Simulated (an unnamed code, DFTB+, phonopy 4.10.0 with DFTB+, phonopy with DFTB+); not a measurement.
# KCdF3 (Pm-3m): cheap methods against DFT phonons, part 4 of 4

Wanted: phonons of KCdF3 (Pm-3m) from tight binding beside DFT, with their cost.

unnamed code; DFT LDA, scalar-relativistic, plane waves, PAW (first level; the others are named where they enter).

So far, highest frequency (cm⁻¹): step 5 (linear response in the unnamed code, LDA) 547; step 7 (from forces to phonons, DFTB+ GFN1-xTB) 244; step 11 (force constants by phonopy, DFTB+ GFN1-xTB (own cell)) 470; step 14 (from forces to phonons, DFTB+ GFN2-xTB) 306.

### Step 15. The two compared: unnamed-code LDA and DFTB+ GFN2-xTB (continued)

The 12 of 57 modes that differ most. Frequencies side by side:

```
q (reciprocal lattice)  mode  unnamed LDA (cm⁻¹)  DFTB+ GFN2-xTB (cm⁻¹)
                 0 0 0    13                472                  282.8
                 0 0 0    14                472                  282.8
                 0 0 0    15                472                  282.8
              0 0 -0.5     6              78.93                  -54.4
              0 0 -0.5    13              471.6                  273.6
              0 0 -0.5    14              471.6                  273.6
              0 0 -0.5    15              488.2                  293.9
           0 -0.5 -0.5    14              471.1                  271.8
           0 -0.5 -0.5    15              522.9                  306.5
        -0.5 -0.5 -0.5    13              369.5                  240.1
        -0.5 -0.5 -0.5    14              369.5                  240.1
        -0.5 -0.5 -0.5    15              546.9                  298.4
```

Differences on the mesh leave out the acoustic modes at Γ and count each listed wavevector once.

The largest difference on the solved modes is 248.6 cm⁻¹, 45 % of the first level's highest frequency, between 547 and 298 cm⁻¹ as paired by rank.

### Step 16. Displaced cells: too few charge iterations

One setting is spoiled on purpose, to see what the program and the frequencies make of it.

This step: GFN1-xTB tight binding, periodic (DFTB+ 25.1).

Input file forces.py:

```python
import os
import numpy as np
from ase.io import read, write
from ase.units import Rydberg
from ase.calculators.dftb import Dftb
from glob import glob

def calculator(label):
    return Dftb(label=label, directory=label, kpts={'size': (4, 4, 4), 'gamma': True}, Hamiltonian_='xTB', Hamiltonian_Method='GFN1-xTB', Hamiltonian_SCCTolerance=1e-8, Hamiltonian_MaxSCCIterations=5, Hamiltonian_Filling='Fermi { Temperature [K] = 300 }', Hamiltonian_Mixer='Broyden { MixingParameter = 0.1 }')

forces = []
for name in sorted(glob('POSCAR-*')):
    atoms = read(name, format='vasp')
    atoms.calc = calculator(name.replace('POSCAR', 'disp'))
    forces.append(atoms.get_forces())
    print(name, 'energy', round(atoms.get_potential_energy(), 6), 'eV  largest force', round(float(abs(forces[-1]).max()), 5), 'eV/A', flush=True)
np.save('forces.npy', np.array(forces))
```

Input file POSCAR:

```
K  Cd F 
 1.0000000000000000
     4.3037408505374248   -0.0000000000000000   -0.0000000000000000
    -0.0000000000000000    4.3037408505374248   -0.0000000000000000
    -0.0000000000000000   -0.0000000000000000    4.3037408505374248
 K   Cd  F  
   1   1   3
Direct
  0.0000000000000000 -0.0000000000000000  0.0000000000000000
  0.5000000000000001  0.5000000000000001  0.5000000000000001
 -0.0000000000000000  0.5000000000000001  0.5000000000000001
  0.5000000000000001  0.0000000000000000  0.5000000000000001
  0.5000000000000001  0.5000000000000001 -0.0000000000000000
```

Input file displace.py:

```python
import phonopy
from phonopy.interface.calculator import read_crystal_structure, write_supercells_with_displacements
cell, info = read_crystal_structure('POSCAR', interface_mode='vasp')
ph = phonopy.Phonopy(cell, supercell_matrix=[2, 2, 2], primitive_matrix='P')
ph.generate_displacements(distance=0.01)
write_supercells_with_displacements('vasp', ph.supercell, ph.supercells_with_displacements)
ph.save('phonopy_disp.yaml')
print(len(ph.supercells_with_displacements), 'displaced supercells of', len(ph.supercell), 'atoms')
```

Started as:

```console
> python displace.py
> OMP_NUM_THREADS=2 python forces.py
```

Log:

```text
Note: The following floating-point exceptions are signalling: IEEE_INVALID_FLAG IEEE_DIVIDE_BY_ZERO IEEE_OVERFLOW_FLAG IEEE_UNDERFLOW_FLAG IEEE_DENORMAL
ERROR STOP
ase.calculators.calculator.CalculationFailed: Calculator "dftb" failed with command "dftb+ > disp-001.out" failed in <dir> with error code 1
```

The run ended with an error: “ase.calculators.calculator.CalculationFailed”.

The fault: too few charge iterations.

### Step 17. The ladder

Results and cost are set side by side.

The reference's highest value is that of its solved modes. Ladder, by row:

| level | volume (Å³/atom) | highest (cm⁻¹) | mean of the real modes (cm⁻¹) | deepest imaginary point, path included (cm⁻¹; 0: none) | zero-point energy (eV/cell) | CPU time (s) |
| --- | --- | --- | --- | --- | --- | --- |
| unnamed-code LDA | 15.94 | 546.9 | 225 | -113.4 | – | 558.5 |
| DFTB+ GFN1-xTB | 15.94 | 243.5 | 152.1 | -287.4 | – | – |
| DFTB+ GFN1-xTB (own cell) | 20.25 | 470.4 | 275.4 | -7.4 | 0.2561 | – |
| DFTB+ GFN2-xTB | 15.94 | 306.5 | 160.6 | -169.3 | – | – |

The highest mode spans 243.5 to 546.9 cm⁻¹ over the rows.

### Step 18. What came out

```json
{
  "space group after relaxation": "Pm-3m",
  "volume per atom": "15.9 Å³",
  "gap on the k-mesh": "2.82 eV",
  "highest optical zone-centre mode (no LO-TO term) (first level)": "472.0 cm⁻¹",
  "lowest mode on the q mesh (acoustic ones at the zone centre apart) (first level)": "-113.4 cm⁻¹",
  "highest frequency, unnamed-code LDA": "546.9 cm⁻¹",
  "highest frequency, DFTB+ GFN1-xTB": "243.5 cm⁻¹",
  "highest frequency, DFTB+ GFN1-xTB (own cell)": "470.4 cm⁻¹",
  "highest frequency, DFTB+ GFN2-xTB": "306.5 cm⁻¹"
}
```

In words: In the first level's cell, DFTB+ GFN2-xTB misses unnamed-code LDA by 18 %, and DFTB+ GFN1-xTB, the farthest, misses it by 38 % of its highest frequency (root mean square). Each in its own relaxed cell, DFTB+ GFN1-xTB misses unnamed-code LDA by 33 % of its highest frequency (root mean square). With unnamed-code LDA, KCdF3 is unstable, with a mode at 113i cm⁻¹, and its spectrum reaches 547 cm⁻¹. Imaginary modes count as negative numbers here; near zero a small change of the force constants moves a frequency far, so these shares overstate differences in soft modes and another measure could rank the levels otherwise. Where modes are paired by rank, a crossing of modes can hide larger changes than these shares show. On stability, DFTB+ GFN1-xTB (own cell) disagrees with the reference. No LO-TO term was added to the displaced-cell results, so polar modes near Γ lack their splitting. Fitted and semiempirical models are trusted only near the systems that they were fitted to. These are harmonic frequencies at zero temperature: anharmonic shifts and linewidths and thermal expansion are left out. The q mesh stands for a supercell only 8.6 Å across, so branches between the solved wavevectors are rough. The structure comes from a database and need not be the phase that is stable at ambient conditions.

[Host names and launcher messages were left out of these logs when they were recorded.]

[Logs are printed without paths, hosts, clocks, repeated set-up lines and the standing remarks that a program may print on its own settings, such as how far it seeks lower states.]

[Hosts, paths, dates, database ids (printed as entryN), source tags and the programs' standing remarks are cut or masked in the printed files.]
